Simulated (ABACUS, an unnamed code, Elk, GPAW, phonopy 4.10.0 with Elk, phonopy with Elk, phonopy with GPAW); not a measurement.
# AgI (F-43m): modes at Γ in several programs, part 2 of 2

Is this structure of AgI (F-43m) stable at the zone centre, and do the programs agree?

GPAW 26.7.0; DFT LDA, scalar-relativistic, plane waves, GPAW PAW setups (first level; the others are named where they enter).

So far. Step 6 (From forces to phonons, GPAW LDA (own cell)): The lowest optical mode at Γ lies at 118 cm⁻¹. Step 7 (Forces on displaced atoms, Elk LDA): The largest force component is 0.067 eV/Å.

The database entry behind the starting cell differs from later determinations by our own check (about 0.3 % short), so it need not match the best structure at ambient conditions.

## 8. Force constants by phonopy, Elk LDA

Level of this step: DFT LDA, all-electron LAPW, scalar-relativistic valence (phonopy 4.10.0 with Elk).

The input, phonons.py:

```python
import numpy as np
import phonopy

ph = phonopy.load('phonopy_disp.yaml', produce_fc=False, is_nac=False)
f = np.load('forces.npy')
ph.forces = f - f.mean(axis=1, keepdims=True)
ph.produce_force_constants()
ph.symmetrize_force_constants()
ph.run_qpoints([[0, 0, 0]])
print('THz', np.round(ph.qpoints.frequencies[0], 3))
ph.set_irreps([0, 0, 0], degeneracy_tolerance=0.05)
ph.show_irreps()
```

Launch:

```console
python phonons.py
```

The program printed:

```text
THz [-0.    -0.    -0.     3.605  3.605  3.605]

-------------------------------
  Irreducible representations
-------------------------------
q-point: [0. 0. 0.]
Point group: -43m
Point group at q-point: -43m

Original rotation matrices:

     1         2         3         4         5         6
 --------  --------  --------  --------  --------  --------
  1  0  0  -1 -1 -1   0  1  0   0  0  1   0  0  1   1  0  0
  0  1  0   0  0  1   1  0  0  -1 -1 -1  -1 -1 -1   0  1  0
  0  0  1   1  0  0  -1 -1 -1   0  1  0   1  0  0  -1 -1 -1

     7         8         9        10        11        12
 --------  --------  --------  --------  --------  --------
 -1 -1 -1   0  1  0   0  0  1   1  0  0  -1 -1 -1   0  1  0
  0  0  1   1  0  0   0  1  0   0  0  1   1  0  0  -1 -1 -1
  0  1  0   0  0  1  -1 -1 -1   0  1  0   0  0  1   1  0  0

    13        14        15        16        17        18
 --------  --------  --------  --------  --------  --------
  1  0  0  -1 -1 -1   0  1  0   0  0  1  -1 -1 -1   0  1  0
 -1 -1 -1   0  1  0   0  0  1   1  0  0   0  1  0   0  0  1
  0  1  0   0  0  1   1  0  0  -1 -1 -1   1  0  0  -1 -1 -1

    19        20        21        22        23        24
 --------  --------  --------  --------  --------  --------
  0  0  1   1  0  0   0  1  0   0  0  1   1  0  0  -1 -1 -1
  1  0  0  -1 -1 -1  -1 -1 -1   0  1  0   0  0  1   1  0  0
  0  1  0   0  0  1   0  0  1   1  0  0  -1 -1 -1   0  1  0

Transformation matrix:

-0.500  0.000 -0.500
 0.000  0.500  0.500
 0.500  0.500  0.000

Rotation matrices after transformation matrix:

     E        S4        C2        S4        C2        sgd
 --------  --------  --------  --------  --------  --------
  1  0  0   0  1  0  -1  0  0   0 -1  0   1  0  0   0  1  0
  0  1  0  -1  0  0   0 -1  0   1  0  0   0 -1  0   1  0  0
  0  0  1   0  0 -1   0  0  1   0  0 -1   0  0 -1   0  0  1

    C2        sgd       C3        sgd       C3        S4
 --------  --------  --------  --------  --------  --------
 -1  0  0   0 -1  0   0  0  1   0  0 -1   0  0  1   0  0 -1
  0  1  0  -1  0  0   1  0  0   0  1  0  -1  0  0   0 -1  0
  0  0 -1   0  0  1   0  1  0  -1  0  0   0 -1  0   1  0  0

    C3        sgd       C3        S4        C3        S4
 --------  --------  --------  --------  --------  --------
  0  0 -1   0  0  1   0  0 -1   0  0  1   0  1  0  -1  0  0
  1  0  0   0  1  0  -1  0  0   0 -1  0   0  0  1   0  0 -1
  0 -1  0   1  0  0   0  1  0  -1  0  0   1  0  0   0  1  0

    C3        sgd       C3        sgd       C3        S4
 --------  --------  --------  --------  --------  --------
  0 -1  0   1  0  0   0 -1  0   1  0  0   0  1  0  -1  0  0
  0  0  1   0  0 -1   0  0 -1   0  0  1   0  0 -1   0  0  1
 -1  0  0   0 -1  0   1  0  0   0  1  0  -1  0  0   0 -1  0

Character table:

  1 (  -0.000): T2
    ( 3,   0.0) ( 1, 180.0) ( 1, 180.0) ( 1, 180.0) ( 1, 180.0) ( 1,   0.0)
    ( 1, 180.0) ( 1,   0.0) ( 0,   0.0) ( 1,   0.0) ( 0,   0.0) ( 1, 180.0)
    ( 0,   0.0) ( 1,   0.0) ( 0,   0.0) ( 1, 180.0) ( 0,   0.0) ( 1, 180.0)
    ( 0,   0.0) ( 1,   0.0) ( 0,   0.0) ( 1,   0.0) ( 0,   0.0) ( 1, 180.0)

  4 (   3.605): T2
    ( 3,   0.0) ( 1, 180.0) ( 1, 180.0) ( 1, 180.0) ( 1, 180.0) ( 1,   0.0)
    ( 1, 180.0) ( 1,   0.0) ( 0,   0.0) ( 1,   0.0) ( 0,   0.0) ( 1, 180.0)
    ( 0,   0.0) ( 1,   0.0) ( 0,   0.0) ( 1, 180.0) ( 0,   0.0) ( 1, 180.0)
    ( 0,   0.0) ( 1,   0.0) ( 0,   0.0) ( 1,   0.0) ( 0,   0.0) ( 1, 180.0)
```

Worked out from the results:

- highest optical zone-centre mode (no LO-TO term): 120.2 cm⁻¹
- lowest optical zone-centre mode: 120.2 cm⁻¹

No LO-TO term; unit eigenvectors of the mass-weighted matrix. The modes at Γ (shares of kinetic energy by element, %):

```
mode  frequency (cm⁻¹)  symmetry  Ag %  I %
   1               0.0        T2    46   54
   2               0.0        T2    46   54
   3               0.0        T2    46   54
   4             120.2        T2    54   46
   5             120.2        T2    54   46
   6             120.2        T2    54   46
```

The highest optical mode goes from 118.0 cm⁻¹ in the first level to 120.2 cm⁻¹ in the same cell.

## 9. Side by side: GPAW LDA 600 (own cell) and Elk LDA

Modes are matched by rank at each shared wavevector, so modes of unlike symmetry can be paired where their order differs.

Worked out from the results:

| Item | Value |
| --- | --- |
| root-mean-square difference | 2.2 cm⁻¹ |
| largest difference | 2.2 cm⁻¹ |

Mode numbers are those of the first run; the acoustic modes at Γ are left out. Frequencies side by side, by row:

```
q (reciprocal lattice)  mode  GPAW LDA 600 (own cell) (cm⁻¹)  Elk LDA (cm⁻¹)
                 0 0 0     4                             118           120.2
                 0 0 0     5                             118           120.2
                 0 0 0     6                             118           120.2
```

The largest difference on the solved modes is 2.2 cm⁻¹, 1.9 % of the first level's highest frequency.

## 10. All levels side by side

Results are set side by side.

Optical modes at the zone centre, no LO-TO term. Levels:

```
                  level  volume (Å³/atom)  highest (cm⁻¹)  median (cm⁻¹)  lowest optical (cm⁻¹)  imaginary modes
GPAW LDA 600 (own cell)              32.3             118            118                    118                0
                Elk LDA              32.3           120.2          120.2                  120.2                0
```

The highest mode spans 118.0 to 120.2 cm⁻¹ over the rows.

## 11. What came out

- space group after relaxation: F-43m
- highest and lowest optical mode, GPAW LDA 600 (own cell): 118 and 118 cm⁻¹
- highest and lowest optical mode, Elk LDA: 120 and 120 cm⁻¹
- highest optical zone-centre mode (no LO-TO term) (first level): 118.0 cm⁻¹

In words: With GPAW LDA the optical modes of AgI at the zone centre lie at 118 cm⁻¹, so it is stable at Γ. Without the LO-TO term the highest polar mode is the transverse one. In the first level's cell, Elk LDA misses GPAW LDA 600 by 1.9 % of its highest frequency (root mean square). Elk is the one all-electron program here; GPAW LDA 600 (own cell) comes nearest to it, within 1.9 %. Where modes are paired by rank, a crossing of modes can hide larger changes than these shares show. No phonons were obtained from ABACUS LDA. No row of the table has an imaginary mode at the zone centre; other wavevectors were not solved. No LO-TO term was added to the displaced-cell results, so polar modes near Γ lack their splitting. These are harmonic frequencies at zero temperature: anharmonic shifts and linewidths and thermal expansion are left out. Spin-orbit coupling is left out, which can matter for the heavy elements here. The unnamed code's run uses PAW files made for PBE under another functional.

Measured cost of this study's runs, whether or not they are used above (AgI, 2 atoms, k-mesh 6×6×6), on shared hosts:

| program | run | level | cutoff | supercell | hardware | wall time |
| --- | --- | --- | --- | --- | --- | --- |
| unnamed code | SCF | LDA | 420 eV | – | 2 threads of Intel Xeon Platinum 8375C at 2.90GHz (Ice Lake) | 2.7 s |

[Host names and launcher messages were left out of these logs when they were recorded.]

[Logs are printed without paths, hosts, clocks, repeated set-up lines and the standing remarks that a program may print on its own settings, such as how far it seeks lower states.]

[Hosts, paths, dates, database ids (printed as entryN), source tags and the programs' standing remarks are cut or masked in the printed files.]
